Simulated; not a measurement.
## Beyond Born charges in AlP

Wanted: dynamical quadrupoles and the clamped-ion piezoelectric tensor of AlP.

Method: DFT LDA, scalar-relativistic, plane waves, norm-conserving pseudopotentials.

The database entry behind the starting cell differs from later determinations by our own check (0.1 to 0.3 % short, probably kX units), so it need not match the best structure at ambient conditions.

### 1. Starting point

It takes space group F-43m (No. 216, cubic). Conventional cell: a = 5.451 Å, b = 5.451 Å, c = 5.451 Å, α = 90.00°, β = 90.00°, γ = 90.00°. Nearest to Al lie 4 P at 2.36 Å. Nearest to P lie 4 Al at 2.36 Å. Farther neighbours are not listed.

### 2. Run at the given cell

The cell keeps its given size, so that the results do not carry the functional's error in volume. Symmetry or small forces leave the ions in place.

The input, input.yaml:

```yaml
crystal:
  lattice:
    - [0.0, 2.7255, 2.7255]
    - [2.7255, 0.0, 2.7255]
    - [2.7255, 2.7255, 0.0]
  atoms:
    - { symbol: Al, position: [0.0, 0.0, 0.0] }
    - { symbol: P, position: [0.75, 0.75, 0.75] }
kpoints:
  mp_grid: { grid: [8, 8, 8] }
hamiltonian:
  xc: lda
  pseudopotentials: { kind: nc }
scf:
  occupations: { method: gaussian, width: 0.02 }
output:
  forces: true
  stress: true
  eigenvalues: true
  populations: true
```

Run with:

```
dft run input.yaml --threads 4 --pin off --max-ram 9216MiB --backend cpu --events-out ev --progress --plain --runs-dir out
```

Numbers of over 12 decimals in the logs are rounded to 6 here.

The log of the run:

```text
Engine: dft, aarch64-unknown-linux-gnu
Pseudopotentials: kind: nc
Pseudopotential: Al, nc, valence charge 3, recommended cutoff 598.650497 eV (normal), Al.nc.paw (PseudoDojo's, or run here from an input of PseudoDojo's)
Pseudopotential: P, nc, valence charge 5, recommended cutoff 653.07327 eV (normal), P.nc.paw (PseudoDojo's, or run here from an input of PseudoDojo's)
Functional definition: SPW92
  exchange = slater_x
  correlation = pw_c
Crystal: 2 atoms, lattice volume = 40.492 Å³
Basis set: ecut = 653.07327 eV, 1471 PW (Γ)
Bands: 8, of which v1, the nominal top of the filled ones, is band 4 counted from 1 (3 counted from 0)
Symmetry: 24 space group operations
Space group: F-43m (ITA 216), of the structure as read, at distance tolerance 3.4e-5 Å
k-points: 29 of 512 (time reversal used)
Non-local potential: Al, projectors of the file, l = 0: 2, l = 1: 2, l = 2: 2
Non-local potential: P, projectors of the file, l = 0: 2, l = 1: 2, l = 2: 2
Initial density: superposition of atomic densities (chi_scale 0.1, normalization cell, long waves kept (reshape's long-wave potential 0.00 eV rms))
Initial wavefunctions: pseudopotential atomic-orbital guess
Functional: x = slater, c = lda
SCF iter   1: F=—  HF=-255.090697 eV  |F-HF|=—  |Δ(HF+E_count)|=         —  Δρ=4.56e-2  dr2=1.08e0  ethr=3.10e-3  ⟨swp⟩=6.5  Hψ=2296  notcnv=0
preconditioner: auto → none  [insulator: Δε(μ)=2.142 eV  Ē_g=10.207 eV  σ=0.020 eV  W_gap=1.00  n_scr=8 (ndim 8)  ℏωp=16.5 eV  f_vac=0.000  D(μ)=0.00/eV (n_scr^D=0)  ε∞_Penn≈3.6]
SCF iter   2: F=—  HF=-254.777257 eV  |F-HF|=—  |Δ(HF+E_count)|=   3.13e-1  Δρ=1.83e-2  dr2=9.33e-2  ethr=3.10e-3  ⟨swp⟩=3.5  Hψ=776  notcnv=0
SCF iter   3: F=—  HF=-254.758625 eV  |F-HF|=—  |Δ(HF+E_count)|=   1.86e-2  Δρ=6.12e-3  dr2=1.09e-2  ethr=1.17e-3  ⟨swp⟩=1.0  Hψ=232  notcnv=0
SCF iter   4: F=—  HF=-254.756656 eV  |F-HF|=—  |Δ(HF+E_count)|=   1.97e-3  Δρ=4.76e-4  dr2=8.04e-5  ethr=1.36e-4  ⟨swp⟩=2.4  Hψ=357  notcnv=0
SCF iter   5: F=—  HF=-254.756673 eV  |F-HF|=—  |Δ(HF+E_count)|=   1.71e-5  Δρ=6.73e-5  dr2=9.88e-7  ethr=1.00e-6  ⟨swp⟩=2.3  Hψ=348  notcnv=0
SCF iter   6: F=-254.756673 eV  HF=-254.756673 eV  |F-HF|=5.71e-9  |Δ(HF+E_count)|=   3.16e-8  Δρ=1.22e-5  dr2=3.32e-8  ethr=1.25e-9  ⟨swp⟩=7.4  Hψ=1536  notcnv=0
SCF 1 converged in 6 iterations: F = -254.756673 eV  dr2 = 3.32e-8
SCF converged after 6 iterations
Free energy (F): -254.756673 eV
Harris-Foulkes:  -254.756673 eV  (|F-HF|=5.71e-9)
Internal energy: -254.756673 eV  (E = F + TS)
E sigma→0 (E₀):  -254.756673 eV
Fermi energy:    5.607791 eV
--- Per-component energies (eV) ---
  E_band       = 3.278791
  E_kinetic    = 92.595574
  E_local      = -89.103473  (includes V_loc(G=0)·N_el)
  E_nonlocal   = 40.925713
  E_hartree    = 24.840161
  E_xc         = -86.340734
  E_vxc        = -90.819862  (∫ρ·V_xc dr)
  E_ewald      = -237.673915
  E_smearing   = -0.000000  (= −TS)
  E_closure    = -0.000000  (closes the sum)
  Σ components = -254.756673   (vs F -254.756673, Δ=0.00e0)
--- Forces (eV/Å), atoms counted from 1 ---
  atom   1  Al    -0.00000000     0.00000000    -0.00000000
  atom   2  P      0.00000000    -0.00000000     0.00000000
  max |Σ_I F_I| component: 1.11e-16 eV/Å
--- Stress (GPa, compression-positive) ---
       -1.168689       0.000000       0.000000
        0.000000      -1.168689       0.000000
        0.000000       0.000000      -1.168689
  P = ⅓ Tr σ = -1.1687 GPa (-11.687 kbar)
--- Band table (eV; the first three rows and the last of 29) ---
  k-point 0: bands = ["-6.6562", "4.8853", "4.8853", "4.8853", "8.0167", "9.3680", "9.3680", "9.3680"]
  k-point 1: bands = ["-6.4822", "3.6345", "4.7347", "4.7347", "8.4589", "9.6527", "9.6527", "9.8704"]
  k-point 2: bands = ["-5.9918", "1.6648", "4.4370", "4.4370", "8.0797", "9.9593", "9.9593", "11.6843"]
  k-point 28: bands = ["-4.2275", "-0.0874", "1.6579", "2.0182", "9.1157", "10.7467", "10.9099", "11.1574"]
--- Löwdin populations: 2 sites ---
  site symbol       q [e]
     0     Al      2.6274
     1      P      5.3143
  spilling = 0.007286 (of n_electrons = 8.000000)
```

Run time: 0.77 s. Hardware: 4 threads of Arm Neoverse V2, shared host; peak memory 0.29 GiB.

Numbers from this step:

| Item | Value |
| --- | --- |
| free energy | -254.7567 eV |
| pressure | -1.169 GPa |
| energy per atom | -127.3783 eV |
| volume per atom | 20.25 Å³/atom |
| VBM k | 0, 0, 0 |
| CBM k | 0, -0.5, -0.5 |
| gap on the ground-state mesh | 1.445 eV |
| direct gap on the ground-state mesh | 3.131 eV |

At this level the gap is 1.44 eV on the k-mesh of the self-consistent run, which can miss the band edges.

### 3. Dynamical quadrupoles, k-mesh 8×8×8

Beyond the dipole, a moving atom induces a quadrupole, which enters the long-range coupling of acoustic modes.

input.yaml, the sections that differ from step 2:

```yaml
scf:
  occupations: { method: fixed }
output:
  eigenvalues: true
phonons:
  method: dfpt
  dielectric: true
  rigid_motions: translations
  dynamical_quadrupoles: true
# crystal, kpoints, hamiltonian: as in step 2
```

The log of the run:

```text
[...]
Crystal: 2 atoms, lattice volume = 40.492 Å³
Basis set: ecut = 653.07327 eV, 1471 PW (Γ), exchange–correlation on 72×72×72 points (8 copies of the dense FFT grid, shifted against one another)
Bands: 8, of which v1, the nominal top of the filled ones, is band 4 counted from 1 (3 counted from 0)
Symmetry: 24 space group operations
k-points: 95 of 512 (irreducible under 4 space group operations, time reversal used)
[...]
SCF iter   1: F=—  HF=-255.090735 eV  |F-HF|=—  |Δ(HF+E_count)|=         —  Δρ=4.56e-2  dr2=1.08e0  ethr=3.10e-3  ⟨swp⟩=5.1  Hψ=5570  notcnv=0  defer=173
[...]
SCF iter   8: F=-254.756673 eV  HF=-254.756673 eV  |F-HF|=9.66e-13  |Δ(HF+E_count)|=  1.97e-10  Δρ=1.65e-7  dr2=5.99e-12  ethr=1.25e-12  ⟨swp⟩=9.4  Hψ=6111  notcnv=0
SCF 1 converged in 8 iterations: F = -254.756673 eV  dr2 = 5.99e-12
DFPT response loops at Γ: preconditioner auto → none (the input reference at scf.mixing.eps_inf says where Resta's filter doesn't serve); β = 0.50; Broyden in place of MSR1
WARN: field response: the 8×8×8 k-mesh looks too coarse for the field response at k = (0.0000, 0.0000, 0.0000), direct gap 3.131 eV: take ε∞, Z* and everything formed from them as unconverged in the mesh. The response there varies over an interband length of 2.33 Å as this mesh's differences read it, which a coarse mesh reads short; the mesh's real-space period, 30.8 Å, is under 14 times that, 32.7 Å: field_mesh: auto, beside no phonons.dynamical_quadrupoles, solves it inside a basis that this mesh spans and, under method: fd, where it gets none, on a denser mesh; else type a denser kpoints.mp_grid, and compare
phonons.dynamical_quadrupoles, q = [0.0157, 0.0256, 0.0217]: solved on the whole k mesh, with every displacement of the atoms that it solves, because it does not carry the k mesh onto itself
NSCF: frozen V_eff on 1024 k-points
DFPT response loops at q = (0.015668, 0.025638, 0.021682) (fractional): preconditioner auto → none (the input reference at scf.mixing.eps_inf says where Resta's filter doesn't serve); β = 0.50; Anderson in place of MSR1; while a model of the screening serves, it and β = 1 on shorter waves in the place of filter and β
[...]
SCF converged after 8 iterations
Free energy (F): -254.756673 eV
[...]
Internal energy: -254.756673 eV  (E = F + TS)
E sigma→0 (E₀):  -254.756673 eV
Fermi energy:    4.885284 eV
[...]
--- Band table (eV; the first three rows and the last of 95) ---
[...]
--- Phonons (Γ-DFPT): 2 representative perturbations + reference, on 95 of 512 k-points (Σ response iterations 11) ---
  k mesh reduced under 4 symmetry operations, with k and −k counted as one. Each operation leaves every solved perturbation unchanged. A smaller set is not considered because the run solves the response to a homogeneous field
  ASR residual: 9.170e-5 → 0.000e0 eV/Å²; symmetrization residual: 4.977e-7 eV/Å²
  ASR residual per site (eV/Å²): 5.59e-6 9.17e-5
  Γ frequencies (cm⁻¹): 0.00 0.00 0.00 433.93 433.93 433.93
  ε∞ (high-frequency dielectric tensor):
        8.213600     0.000000     0.000000
       -0.000000     8.213600     0.000000
        0.000000     0.000000     8.213600
  ε⁰ (static dielectric tensor: ions relaxed, cell fixed):
       10.401660     0.000000     0.000000
       -0.000000    10.401660     0.000000
        0.000000     0.000000    10.401660
  ε⁰ − ε∞ (ionic part):
        2.188060    -0.000000     0.000000
       -0.000000     2.188060     0.000000
        0.000000     0.000000     2.188060
  softest optical mode at Γ: 433.93 cm⁻¹; the repairs (sum rule, projections) moved no ω² at Γ by more than (0.91 cm⁻¹)²
  Born effective charges Z* (e; rows j = field, columns β = displacement):
    site 0:
         2.21111   -0.00000    0.00000
         0.00000    2.21111    0.00000
         0.00000   -0.00000    2.21111
    site 1:
        -2.21111    0.00000   -0.00000
        -0.00000   -2.21111   -0.00000
        -0.00000    0.00000   -2.21111
  Z* charge neutrality: 4.571e-6 e pre-enforcement
  k-mesh period / interband length: 30.8 Å / 2.33 Å = 13.21 at k = (0.0000, 0.0000, 0.0000), direct gap 3.131 eV — UNDER 14: by this measure the k-mesh is too coarse for the response
  optical modes at Γ without the LO–TO term, one row a degenerate level:
      ω (cm⁻¹)  modes    IR ((D/Å)²/amu)
        433.93      3            23.4658
  optical modes at Γ + LO–TO along q̂ = [1.0000, 0.0000, 0.0000]:
      ω (cm⁻¹)  modes    IR ((D/Å)²/amu)
        433.93      2            15.6439
        488.32      1             7.8219
  optical modes at Γ + LO–TO along q̂ = [0.0000, 1.0000, 0.0000]:
      ω (cm⁻¹)  modes    IR ((D/Å)²/amu)
        433.93      2            15.6439
        488.32      1             7.8219
  optical modes at Γ + LO–TO along q̂ = [0.0000, 0.0000, 1.0000]:
      ω (cm⁻¹)  modes    IR ((D/Å)²/amu)
        433.93      2            15.6439
        488.32      1             7.8219
  Dynamical quadrupoles Q (e·Å), at zero macroscopic field:
    site 0          xx        yy        zz        yz        xz        xy
      x         0.0000    0.0000    0.0000   -5.9540    0.0000   -0.0000
      y        -0.0000    0.0000   -0.0000   -0.0000   -5.9540    0.0000
      z         0.0000    0.0000    0.0000   -0.0000   -0.0000   -5.9540
    site 1          xx        yy        zz        yz        xz        xy
      x        -0.0000   -0.0000   -0.0000    2.4344   -0.0000    0.0000
      y         0.0000    0.0000    0.0000    0.0000    2.4344   -0.0000
      z        -0.0000   -0.0000    0.0000    0.0000    0.0000    2.4344
  Q's dependence on the step in q: 2.15e-2 e·Å; a scale of what the loops' stops leave: 3.06e-5 e·Å; fit residual: 5.61e-5 e·Å
  Born charges from the same solves miss those of the field response on the same k-mesh (before the sum rule is enforced) by 3.43e-2 e
  Clamped-ion proper piezoelectric tensor, from the sum of Q over the cell (C/m²):
                    xx        yy        zz        yz        xz        xy
      x       -0.00000   0.00000   0.00000   0.69632  -0.00000   0.00000
      y        0.00000   0.00000   0.00000  -0.00000   0.69632  -0.00000
      z       -0.00000   0.00000   0.00000   0.00000  -0.00000   0.69632
```

It took 3 min on 4 threads; peak memory 3.7 GiB; 12 min of CPU time.

Numbers from this step:

```
Γ frequencies : 0, 0, 0, 433.9, 433.9, 433.9 cm⁻¹ (negative: imaginary), no LO-TO term
point group   : -43m
```

ε∞:

```
8.21 0.00 0.00
0.00 8.21 0.00
0.00 0.00 8.21
```

Born charge (rows field, columns displacement) (e), principal values of the symmetric part by kind of site:

```csv
atom,atoms with these values,low,middle,high,mean
Al1,1,2.21,2.21,2.21,2.21
P2,1,-2.21,-2.21,-2.21,-2.21
```

In full for Al1:

```
2.21 0.00 0.00
0.00 2.21 0.00
0.00 0.00 2.21
```

ε₀ (ions relaxed, fixed cell):

```
10.40  0.00  0.00
 0.00 10.40  0.00
 0.00  0.00 10.40
```

No LO-TO term; unit eigenvectors of the mass-weighted matrix. Modes at Γ, with each element's share of the kinetic energy:

```csv
mode,frequency (cm⁻¹),symmetry,Al %,P %
1,0.0,T2,47,53
2,0.0,T2,47,53
3,0.0,T2,47,53
4,433.9,T2,53,47
5,433.9,T2,53,47
6,433.9,T2,53,47
```

Displacements in mode 6 (433.9 cm⁻¹), the largest set to 1:
```
Al1  0.00 -0.14  1.00
P2   0.00  0.12 -0.87
```

Transverse modes. Infrared lines, with heights relative to the strongest:

```csv
position (cm⁻¹),label,"IR intensity ((D/A)^2/amu), degenerate modes summed, relative"
434,T2,100
```

Lorentz oscillators from the run's modes, damping 2 % of each frequency (typed, at least 3 cm⁻¹). Table of reflectivity, E along x by wavenumber; read off at these points:

wavenumber (cm⁻¹), reflectivity, E along x and a bar:
```
     20.0      0.277 #########
     40.0      0.278 #########
     60.0      0.278 #########
     80.0      0.279 #########
    100.0      0.280 #########
    120.0      0.281 #########
    140.0      0.282 #########
    160.0      0.283 #########
    180.0      0.285 ##########
    200.0      0.288 ##########
    220.0      0.290 ##########
    240.0      0.294 ##########
    260.0      0.298 ##########
    280.0      0.304 ##########
    300.0      0.311 ##########
    320.0      0.320 ###########
    340.0      0.333 ###########
    360.0      0.351 ############
    380.0      0.378 #############
    400.0      0.427 ###############
    420.0      0.537 ###################
    440.0      0.830 #############################
    446.6      0.853 ##############################
    460.0      0.829 #############################
    480.0      0.563 ####################
    500.0      0.022 
    520.0      0.081 ##
    540.0      0.120 ####
    560.0      0.143 ####
    580.0      0.160 #####
    600.0      0.171 #####
    620.0      0.180 ######
    640.0      0.187 ######
    660.0      0.192 ######
    680.0      0.196 ######
    700.0      0.200 ######
    720.0      0.203 #######
    740.0      0.205 #######
```

Quadrupole components over 0.05 e·Å (displacement β, moment γδ):

```csv
atom,β,γδ,Q (e·Å)
Al1,x,yz,-5.95
Al1,y,xz,-5.95
Al1,z,xy,-5.95
P2,x,yz,2.43
P2,y,xz,2.43
P2,z,xy,2.43
```

The ε∞ is isotropic, 8.21. Mean Born charge (rows field, columns displacement): Al1 2.21, P2 -2.21 e.

(Part 1 of 2 ends here.)

[Launcher and loader lines and one remark on files are left out of these logs.]

[Logs are printed without paths, hosts, clocks, repeated set-up lines and the standing remarks that a program may print on its own settings, such as how far it seeks lower states.]

[Hosts, paths, dates, database ids (printed as entryN), source tags and the programs' standing remarks are cut or masked in the printed files.]
